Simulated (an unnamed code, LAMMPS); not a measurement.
# How settings change the result for glassy 68SiO2-14MgO-11ZnO-7BaO (mol %) (75 atoms)

Aim: see how far forces, energy, pressure and gap of glassy 68SiO2-14MgO-11ZnO-7BaO (mol %) (75 atoms) move when the settings change, and what each change costs. A setting counts as converged where the r.m.s. difference of forces stays under 1 % of the r.m.s. force.

Calculated with the unnamed code; Kohn-Sham DFT, PBE, PAW (set soft_2), plane waves.

### Step 1. Set-up

The cell holds 75 atoms: 19 Si, 4 Mg, 3 Zn, 2 Ba and 47 O. Its edges and angles: a = 10.675 Å, b = 10.675 Å, c = 10.675 Å, α = 90.0°, β = 90.0°, γ = 90.0°. 75 atoms (19 Si, 4 Mg, 3 Zn, 2 Ba, 47 O) placed at random at 2.53 g/cm³, melted at 4000 K for 10 ps at fixed volume with the Morse and Coulomb pair potential with partial charges (Pedone, Malavasi, Menziani, Cormack and Segre, J. Phys. Chem. B 110, 11780 (2006)). Quenched from 4000 K to 300 K at 25 K/ps and fixed volume, held 5 ps, then minimised at fixed cell.

Limits known from the start: The quench rate of 25 K/ps is orders of magnitude faster than experiment, which tends to freeze in extra defects. The starting topology of bonds comes from the classical model, and needn't be the one that DFT or experiment would give. Only the Γ point is sampled in the main run, in a cell whose shortest periodic width is 11 Å. Spin–orbit coupling is left out, which matters for the levels of the heavy elements.

### Step 2. Making the structure

A classical potential makes the cell, at a small fraction of what the same run would cost in DFT.

This step: classical MD, Morse and Coulomb pair potential with partial charges (Pedone, Malavasi, Menziani, Cormack and Segre, J. Phys. Chem. B 110, 11780 (2006)) (LAMMPS 22 Jul 2025 - Update 4).

in.lmp reads:

```
# melt-quench of Si19Mg4Zn3Ba2O47
units metal
atom_style charge
boundary p p p
region box block 0 10.6753 0 10.6753 0 10.6753
create_box 5 box
mass 1 28.0850   # Si
mass 2 24.3050   # Mg
mass 3 65.3800   # Zn
mass 4 137.3270   # Ba
mass 5 15.9990   # O
create_atoms 1 random 19 432044 NULL overlap 1.5 maxtry 2000
create_atoms 2 random 4 432051 NULL overlap 1.5 maxtry 2000
create_atoms 3 random 3 432058 NULL overlap 1.5 maxtry 2000
create_atoms 4 random 2 432065 NULL overlap 1.5 maxtry 2000
create_atoms 5 random 47 432072 NULL overlap 1.5 maxtry 2000
pair_style hybrid/overlay pedone 5.5 coul/long 8.0
pair_coeff * * coul/long
pair_coeff 1 5 pedone 0.340554 2.006700 2.100000 1   # Si-O
pair_coeff 2 5 pedone 0.038908 2.281000 2.586153 5   # Mg-O
pair_coeff 3 5 pedone 0.001221 3.150679 2.851850 1   # Zn-O
pair_coeff 4 5 pedone 0.065011 1.547596 3.393410 5   # Ba-O
pair_coeff 5 5 pedone 0.042395 1.379316 3.618701 22   # O-O
set type 1 charge 2.4
set type 2 charge 1.2
set type 3 charge 1.2
set type 4 charge 1.2
set type 5 charge -1.2
kspace_style pppm 1.0e-4
neigh_modify delay 0 every 1 check yes
thermo_style custom step time temp pe press density
thermo_modify norm yes
timestep 0.002
thermo 100
# [... 18 lines left out ...]
thermo 1250
fix md all nvt temp 300 300 0.2
run 2500 post no
unfix md
thermo 100
min_style cg
minimize 0 1e-3 2000 20000
write_dump all custom glass.dump id type xs ys zs modify sort id
```

On the command line:

```bash
$ lmp -in in.lmp -log none -nocite
```

Numbers of over 12 decimals in the logs are rounded to 6 here.

Output:

```text
LAMMPS (22 Jul 2025 - Update 4)
Created orthogonal box = (0 0 0) to (10.6753 10.6753 10.6753)
Created 19 atoms
Created 4 atoms
Created 3 atoms
Created 2 atoms
Created 47 atoms
PPPM initialization ...
  G vector (1/distance) = 0.38433457
  grid = 12 12 12
  estimated relative force accuracy = 4.9324443e-05
   Step          Time           Temp          PotEng         Press         Density
         0   0              0             -1.3693663      525565.54      2.5300004
        73   0.146          0             -15.16663      -23458.162      2.5300004
Minimization stats:
[... 36 lines left out ...]
     81250   162.5          264.98952     -15.272406     -22843.257      2.5300004
     82500   165            296.26097     -15.270454     -25673.447      2.5300004
   Step          Time           Temp          PotEng         Press         Density
     82500   165            296.26097     -15.270454     -25673.447      2.5300004
     82514   165.028        296.26097     -15.307696     -26003.952      2.5300004
Minimization stats:
  Stopping criterion = linesearch alpha is zero
  Energy initial, next-to-last, final =
     -15.2704539676978  -15.3076964716704  -15.3076964716704
  Force two-norm initial, final = 10.024356 0.631335
  Iterations, force evaluations = 14 61
```

### Step 3. Plane-wave single point

This run is the reference for what follows, at a cutoff of 420 eV.

input.yaml reads:

```yaml
crystal:
  lattice:
    - [10.6753, 0.0, 0.0]
    - [0.0, 10.6753, 0.0]
    - [0.0, 0.0, 10.6753]
  atoms:
    - { symbol: Si, position: [0.13354, 0.6836, 0.91204] }
    - { symbol: Si, position: [0.13498, 0.39178, 0.85974] }
    - { symbol: Si, position: [0.26686, 0.05212, 0.19227] }
    - { symbol: Si, position: [0.79076, 0.66389, 0.41093] }
    - { symbol: Si, position: [0.4182, 0.68334, 0.00841] }
    - { symbol: Si, position: [0.71924, 0.21651, 0.38978] }
    - { symbol: Si, position: [0.0523, 0.88659, 0.29958] }
    - { symbol: Si, position: [0.09544, 0.655, 0.44415] }
    - { symbol: Si, position: [0.30184, 0.33557, 0.10443] }
    - { symbol: Si, position: [0.93671, 0.19659, 0.96412] }
    - { symbol: Si, position: [0.70067, 0.05251, 0.96628] }
    - { symbol: Si, position: [0.41992, 0.0084, 0.66385] }
    - { symbol: Si, position: [0.19506, 0.3887, 0.35785] }
    - { symbol: Si, position: [0.4275, 0.97568, 0.95965] }
    - { symbol: Si, position: [0.6173, 0.44964, 0.52695] }
    - { symbol: Si, position: [0.68845, 0.89614, 0.70924] }
    - { symbol: Si, position: [0.94356, 0.33573, 0.22294] }
    - { symbol: Si, position: [0.25278, 0.77114, 0.6662] }
    - { symbol: Si, position: [0.83649, 0.9471, 0.4778] }
    - { symbol: Mg, position: [0.35334, 0.3284, 0.61636] }
    - { symbol: Mg, position: [0.53348, 0.41104, 0.91289] }
    - { symbol: Mg, position: [0.90661, 0.65593, 0.14471] }
    - { symbol: Mg, position: [0.45875, 0.51224, 0.25752] }
    - { symbol: Zn, position: [0.5344, 0.62812, 0.73809] }
    - { symbol: Zn, position: [0.41695, 0.16829, 0.40984] }
    - { symbol: Zn, position: [0.9402, 0.90317, 0.03408] }
    - { symbol: Ba, position: [0.08982, 0.07887, 0.68764] }
    - { symbol: Ba, position: [0.58988, 0.88845, 0.24307] }
    - { symbol: O, position: [0.40902, 0.14066, 0.60029] }
    - { symbol: O, position: [0.31962, 0.99383, 0.06062] }
    - { symbol: O, position: [0.44088, 0.35523, 0.06071] }
    - { symbol: O, position: [0.71089, 0.56869, 0.4974] }
    - { symbol: O, position: [0.17258, 0.77901, 0.79648] }
    - { symbol: O, position: [0.45958, 0.82787, 0.96927] }
    - { symbol: O, position: [0.9419, 0.64883, 0.44111] }
    - { symbol: O, position: [0.36097, 0.02795, 0.30391] }
    - { symbol: O, position: [0.27986, 0.42264, 0.23048] }
    - { symbol: O, position: [0.69888, 0.97571, 0.83595] }
    - { symbol: O, position: [0.15474, 0.71551, 0.56787] }
    - { symbol: O, position: [0.94684, 0.4754, 0.17503] }
    - { symbol: O, position: [0.48761, 0.58763, 0.91598] }
    - { symbol: O, position: [0.13581, 0.99047, 0.233] }
    - { symbol: O, position: [0.95765, 0.24379, 0.10307] }
    - { symbol: O, position: [0.81928, 0.28726, 0.29847] }
    - { symbol: O, position: [0.55824, 0.95187, 0.64135] }
    - { symbol: O, position: [0.81398, 0.93904, 0.62713] }
    - { symbol: O, position: [0.12773, 0.76134, 0.33899] }
    - { symbol: O, position: [0.37353, 0.69344, 0.68395] }
    - { symbol: O, position: [0.9913, 0.06008, 0.93765] }
    - { symbol: O, position: [0.51031, 0.45819, 0.42348] }
    - { symbol: O, position: [0.39935, 0.01558, 0.81784] }
    - { symbol: O, position: [0.69349, 0.31724, 0.50346] }
    - { symbol: O, position: [0.98085, 0.93817, 0.4296] }
    - { symbol: O, position: [0.55137, 0.05642, 0.00095] }
    - { symbol: O, position: [0.21137, 0.36583, 0.98964] }
    - { symbol: O, position: [0.55169, 0.45057, 0.66413] }
    - { symbol: O, position: [0.21848, 0.34366, 0.74562] }
    - { symbol: O, position: [0.76833, 0.97304, 0.06776] }
    - { symbol: O, position: [0.06667, 0.3225, 0.3142] }
    - { symbol: O, position: [0.10926, 0.54107, 0.8576] }
    - { symbol: O, position: [0.75838, 0.64604, 0.26979] }
    - { symbol: O, position: [0.26829, 0.19942, 0.15958] }
    - { symbol: O, position: [0.76468, 0.81923, 0.43461] }
    - { symbol: O, position: [0.26619, 0.67488, 0.98901] }
    - { symbol: O, position: [0.01697, 0.73416, 0.98657] }
    - { symbol: O, position: [0.00979, 0.29728, 0.87153] }
    - { symbol: O, position: [0.45474, 0.65985, 0.14953] }
    - { symbol: O, position: [0.27813, 0.30099, 0.44255] }
    - { symbol: O, position: [0.78237, 0.18025, 0.94444] }
    - { symbol: O, position: [0.15576, 0.52068, 0.41965] }
    - { symbol: O, position: [0.7825, 0.07973, 0.43178] }
    - { symbol: O, position: [0.94758, 0.83972, 0.20926] }
    - { symbol: O, position: [0.58658, 0.18091, 0.33855] }
    - { symbol: O, position: [0.66718, 0.7549, 0.72817] }
    - { symbol: O, position: [0.3011, 0.91567, 0.62777] }
kpoints:
  mp_grid: { grid: [1, 1, 1] }
hamiltonian:
  xc: pbe
scf:
  occupations: { method: fermi_dirac, width: 0.025 }
output:
  forces: true
  stress: true
  populations: true
  dos:
    method: { smearing: { sigma: 0.15 } }
    de: 0.1
    projected: { site_lists: { Ba: [Ba], Mg: [Mg], O: [O], Si: [Si], Zn: [Zn] } }
  eigenvalues: true
  bader: true
  write_density: true
  write_potential: true
  volumetric_format: npy
```

On the command line:

```bash
$ dft run input.yaml --threads 4 --pin off --max-ram 8192MiB --backend cpu --events-out ev --progress --plain --runs-dir out
```

Output:

```text
Engine: dft, aarch64-unknown-linux-gnu
Pseudopotentials: kind: paw
Pseudopotential: Si, paw, valence charge 4, recommended cutoff 420 eV (normal), Si.paw
Pseudopotential: Mg, paw, valence charge 10, recommended cutoff 420 eV (normal), Mg.paw
Pseudopotential: Zn, paw, valence charge 12, recommended cutoff 420 eV (normal), Zn.paw
Pseudopotential: Ba, paw, valence charge 10, recommended cutoff 420 eV (normal), Ba.paw
Pseudopotential: O, paw, valence charge 6, recommended cutoff 420 eV (normal), O.paw
[... 5 lines on functional and potentials left out ...]
Crystal: 75 atoms, lattice volume = 1216.579 Å³
Basis set: ecut = 420 eV, 23847 PW (Γ), exchange–correlation on 144×144×144 points (8 copies of the dense FFT grid, shifted against one another)
Bands: 302, of which v1, the nominal top of the filled ones, is band 227 counted from 1 (226 counted from 0)
Symmetry: 1 space group operations
Space group: P1 (ITA 1), of the structure as read, at distance tolerance 1.1e-4 Å
k-points: 1
[... 11 lines on functional and potentials left out ...]
Initial density: superposition of atomic densities (neutral atoms: chi_scale 0, normalization atom), corrected by the library's trained network
Initial wavefunctions: pseudopotential atomic-orbital guess
Functional: x = pbe(κ = 0.804, μ = 0.219515), c = pbe(β = 0.066725)
SCF iter   1: F=—  HF=-68375.406224 eV  |F-HF|=—  |Δ(HF+E_count)|=         —  Δρ=2.28e-3  dr2=1.58e-1  ethr=1.77e-3  ⟨swp⟩=6.0  Hψ=1326  notcnv=0  defer=56
preconditioner: auto → Resta (q_TF=auto, 2.315 Å⁻¹)  ε∞=3.2  [insulator: Δε(μ)=2.487 eV  Ē_g=14.532 eV  σ=0.025 eV  W_gap=1.00  n_scr=250 (ndim 8)  ℏωp=21.8 eV  f_vac=0.238  D(μ)=0.00/eV (n_scr^D=0)  ε∞_Penn≈3.2]
SCF iter   2: F=—  HF=-68375.402138 eV  |F-HF|=—  |Δ(HF+E_count)|=   4.09e-3  Δρ=1.32e-3  dr2=5.89e-2  ethr=3.47e-5  ⟨swp⟩=3.0  Hψ=460  notcnv=0  defer=70
SCF iter   3: F=—  HF=-68375.397319 eV  |F-HF|=—  |Δ(HF+E_count)|=   4.82e-3  Δρ=1.25e-3  dr2=2.22e-2  ethr=1.30e-5  ⟨swp⟩=3.0  Hψ=461  notcnv=0  defer=70
SCF iter   4: F=—  HF=-68375.393293 eV  |F-HF|=—  |Δ(HF+E_count)|=   4.03e-3  Δρ=3.08e-4  dr2=1.68e-3  ethr=4.88e-6  ⟨swp⟩=2.0  Hψ=405  notcnv=0  defer=70
SCF iter   5: F=—  HF=-68375.393722 eV  |F-HF|=—  |Δ(HF+E_count)|=   4.29e-4  Δρ=2.18e-4  dr2=5.32e-4  ethr=3.69e-7  ⟨swp⟩=2.0  Hψ=463  notcnv=0  defer=70
SCF iter   6: F=—  HF=-68375.393746 eV  |F-HF|=—  |Δ(HF+E_count)|=   2.39e-5  Δρ=8.24e-5  dr2=7.17e-5  ethr=1.17e-7  ⟨swp⟩=2.0  Hψ=439  notcnv=0  defer=70
SCF iter   7: F=—  HF=-68375.395291 eV  |F-HF|=—  |Δ(HF+E_count)|=   1.55e-3  Δρ=3.19e-5  dr2=1.40e-5  ethr=1.58e-8  ⟨swp⟩=2.0  Hψ=526  notcnv=0  defer=70
SCF iter   8: F=—  HF=-68375.395299 eV  |F-HF|=—  |Δ(HF+E_count)|=   7.42e-6  Δρ=2.05e-5  dr2=4.84e-6  ethr=3.08e-9  ⟨swp⟩=2.0  Hψ=403  notcnv=0  defer=70
SCF iter   9: F=—  HF=-68375.395300 eV  |F-HF|=—  |Δ(HF+E_count)|=   1.14e-6  Δρ=4.58e-6  dr2=3.40e-7  ethr=1.07e-9  ⟨swp⟩=2.0  Hψ=400  notcnv=0  defer=70
SCF iter  10: F=-68375.395300 eV  HF=-68375.395300 eV  |F-HF|=4.02e-8  |Δ(HF+E_count)|=   2.42e-7  Δρ=2.94e-6  dr2=9.92e-8  ethr=2.20e-11  ⟨swp⟩=22.0  Hψ=3072  notcnv=0
SCF 1 converged in 10 iterations: F = -68375.395300 eV  dr2 = 9.92e-8
  greatest PAW one-centre occupation: 1.000 electrons in one spin orbital (limit 2), on the Mg atom at site 22 (counted from 0), in its partial waves of l = 0
WARN: The input density's exchange-correlation potential varies sharply where the density is thin. Do not read a vacuum level from v_tot or v_xc, or from such a field of the output density. On a cell that repeats whose density bears no net charge and no dipole along the vacuum's axis use v_es (v_loc + v_h of the components); [...]
SCF converged after 10 iterations
Free energy (F): -68375.395300 eV
Harris-Foulkes:  -68375.395300 eV  (|F-HF|=4.02e-8)
Internal energy: -68375.395300 eV  (E = F + TS)
E sigma→0 (E₀):  -68375.395300 eV
Fermi energy:    3.889939 eV
--- Per-component energies (eV) ---
  E_band       = -3531.873268
  E_kinetic    = 10251.087185
  E_local      = -45468.555359  (includes V_loc(G=0)·N_el)
  E_nonlocal   = 5073.433571
  E_hartree    = 17859.400315
  E_xc         = -5406.787195
  E_vxc        = -5925.400555  (∫ρ·V_xc dr)
  E_paw        = -34338.596158  (= ΣΔE_a)
  E_vpaw       = -3181.339068  (= ΣTr[D̂ρ^β])
  E_aug_tail   = 0.119157  (compensation charges beyond the density's cutoff)
  E_ewald      = -16345.496817
  E_smearing   = -0.000000  (= −TS)
  E_closure    = -0.000000  (closes the sum)
  Σ components = -68375.395300   (vs F -68375.395300, Δ=0.00e0)
--- Forces (eV/Å), atoms counted from 1 ---
  atom   1  Si     2.15557427    -0.72957657    -0.93510581
  atom   2  Si     0.32083220    -0.19848035     1.15745019
  atom   3  Si     1.05804480     0.50692830    -0.45731675
  atom   4  Si     1.03518956     0.17947205     0.63151716
  atom   5  Si    -1.48265658     1.01176411    -0.53306209
  atom   6  Si     0.56172601     0.87574359     0.40896447
  atom   7  Si    -0.17621341    -0.65704665     1.17472263
  atom   8  Si    -1.34422112     1.07283424    -0.42675977
  atom   9  Si    -0.98144391    -0.77597856    -0.38608273
  atom  10  Si    -0.28093081     0.03116880     0.45173248
  atom  11  Si     0.04967549    -0.50060335    -1.60909722
  atom  12  Si     1.07543057    -2.08932888     1.76653998
  atom  13  Si    -1.36269601     0.15710666    -1.55985243
  atom  14  Si     0.79678384    -0.66151334    -0.29048755
[...]
atom  74  O      0.04098563    -2.55902583     0.26895418
  atom  75  O     -1.22972062     0.86302484    -0.70717526
  max |Σ_I F_I| component: 7.15e-5 eV/Å
--- Stress (GPa, compression-positive) ---
        0.222272      -1.541509       2.466275
       -1.541510      -0.339129       0.789849
        2.466276       0.789849       2.858092
  P = ⅓ Tr σ = 0.9137 GPa (9.137 kbar)
--- Band table (eV) ---
  k-point 0: bands = ["-73.5415", "-72.2429", "-71.6010", "-71.1348", [... 286 levels ...], "11.5530", "11.5940", "11.6132", "11.6584", "11.6962", "11.7256", "11.7619", "11.8259", "11.8899", "11.8962", "11.9200", "11.9691"]
--- Löwdin populations: 75 sites ---
  site symbol       q [e]
     0     Si      2.2415
     1     Si      2.2610
     2     Si      2.2486
[...]
74      O      6.8457
  spilling = 0.012231 (of n_electrons = 454.000000)
--- Bader charges: 75 sites ---
  site symbol  charge [e]  shift [e]
     0     Si      3.2859     0.0105
     1     Si      3.2858     0.0099
     2     Si      3.3014     0.0106
[...]
74      O     -1.6599     0.0046
  estimated error of the sums over rays = 5.7e-4 e
```

The job ended after 3.6 min (4 threads of Arm Neoverse V1, shared host; peak memory 1.4 GiB).

The column dr2 measures how far the density is from self-consistency, as an energy; F and HF (Harris–Foulkes) agree once it is small.

The program notes that the exchange-correlation potential is rough where the density is thin.

The run gave:

| Property | Result |
| --- | --- |
| free energy | -68375.3953 eV |
| free energy per atom | -911.6719 eV/atom |
| SCF cycles | 10 |
| pressure | 0.9137 GPa |
| r.m.s. force component | 0.9278 eV/Å |
| longest force | 2.96 eV/Å |
| Fermi energy | 3.89 eV |
| gap (highest filled to lowest empty level) | 2.184 eV |
| spilling of the projection | 0.01223 |

The r.m.s. force component of 0.93 eV/Å and the pressure of 0.91 GPa set the scale for the differences below.

(Continued in part 2 of 3.)

[Logs are printed without paths, hosts, clocks, repeated set-up lines and the standing remarks that a program may print on its own settings, such as how far it seeks lower states.]

[Hosts, paths, dates, database ids (printed as entryN), source tags and the programs' standing remarks are cut or masked in the printed files.]
